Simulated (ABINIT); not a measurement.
Two runs on WN2 (P-6m2).

```cif
data_structure
_symmetry_space_group_name_H-M 'P 1'
_symmetry_Int_Tables_number 1
_cell_length_a 2.9164
_cell_length_b 2.9164
_cell_length_c 3.9011
_cell_angle_alpha 90.000
_cell_angle_beta 90.000
_cell_angle_gamma 120.000
_cell_volume 28.74
loop_
_atom_site_label
_atom_site_type_symbol
_atom_site_fract_x
_atom_site_fract_y
_atom_site_fract_z
_atom_site_occupancy
W1 W 0.66667 0.33333 0.50000 1
N2 N 0.00000 0.00000 0.81825 1
N3 N 0.00000 0.00000 0.18175 1
```

The cell and positions are those that the Materials Project relaxed with its own functionals (PBE, PBE+U or r2SCAN), kept fixed. Spin-orbit coupling is left out unless a run names it.

The first (ABINIT, G0W0 on LDA, norm-conserving files, 3×3×4 mesh, 31 bands, screening to 106.1 eV, Godby-Needs plasmon pole) moved the gap on the mesh from 1.26 eV to 1.72 eV.

What gap does the second give (ABINIT, evGW on LDA, norm-conserving files, 3×3×4 mesh, 31 bands, screening to 106.1 eV, Godby-Needs plasmon pole, carried to self-consistency)?

1.82 eV, that is +0.09 eV from the first. Updating W too weakens the screening and widens the gap further.

A denser mesh or path gives a starting gap of 1.18 eV: the GW mesh misses a band edge, so its gaps are not the fundamental one.

The 3×3×4 mesh is coarse for this cell, which bears on the long-range parts of exchange and screening.

Measured cost of this study's runs, whether or not they are used above (ABINIT, LDA, WN2, 3 atoms, cutoff 36 Ha), all on 4 MPI ranks of Arm Neoverse V1, shared host:

| run | k-mesh | bands | screening cutoff | frequencies | runs | wall time |
| --- | --- | --- | --- | --- | --- | --- |
| SCF | 9×9×6 | – | – | – | 1 | 18 s |
| states at fixed density | 3×3×4 | 35 | – | – | 1 | 6.4 s |
| screening | 3×3×4 | 31 | 3.9 Ha | plasmon pole | 1 | 4.4 s |
| G0W0 self-energy | 3×3×4 | 31 | 3.9 Ha | plasmon pole | 1 | 3 s |
| screening, one cycle | 3×3×4 | 31 | 3.9 Ha | plasmon pole | 4 | 3 to 3.8 s each |
| evGW self-energy, one cycle | 3×3×4 | 31 | 3.9 Ha | plasmon pole | 2 | 9.5 s each |

Each time is that of one step. Some steps read the files of earlier runs, which need not all be listed here.

[Paths, hosts, dates, memory and timing lines, banners, echoed tables and standing remarks are left out of the program output.]

[Logs are printed without paths, hosts, clocks, repeated set-up lines and the standing remarks that a program may print on its own settings, such as how far it seeks lower states.]

[Runs of the session that timed out or met a known fault of the program may be left out.]

[Hosts, paths, dates, database ids (printed as entryN), source tags and the programs' standing remarks are cut or masked in the printed files.]

[G0W0 gaps are taken among the corrected bands and points alone; a level outside them can change the order at an edge.]

[Where the unnamed code stands beside ABINIT at settings called matched, ABINIT's density can come from a denser mesh and the files from another edition; pairs whose starting gaps differed by over 0.03 eV were left out, so agreement reads better than it is.]
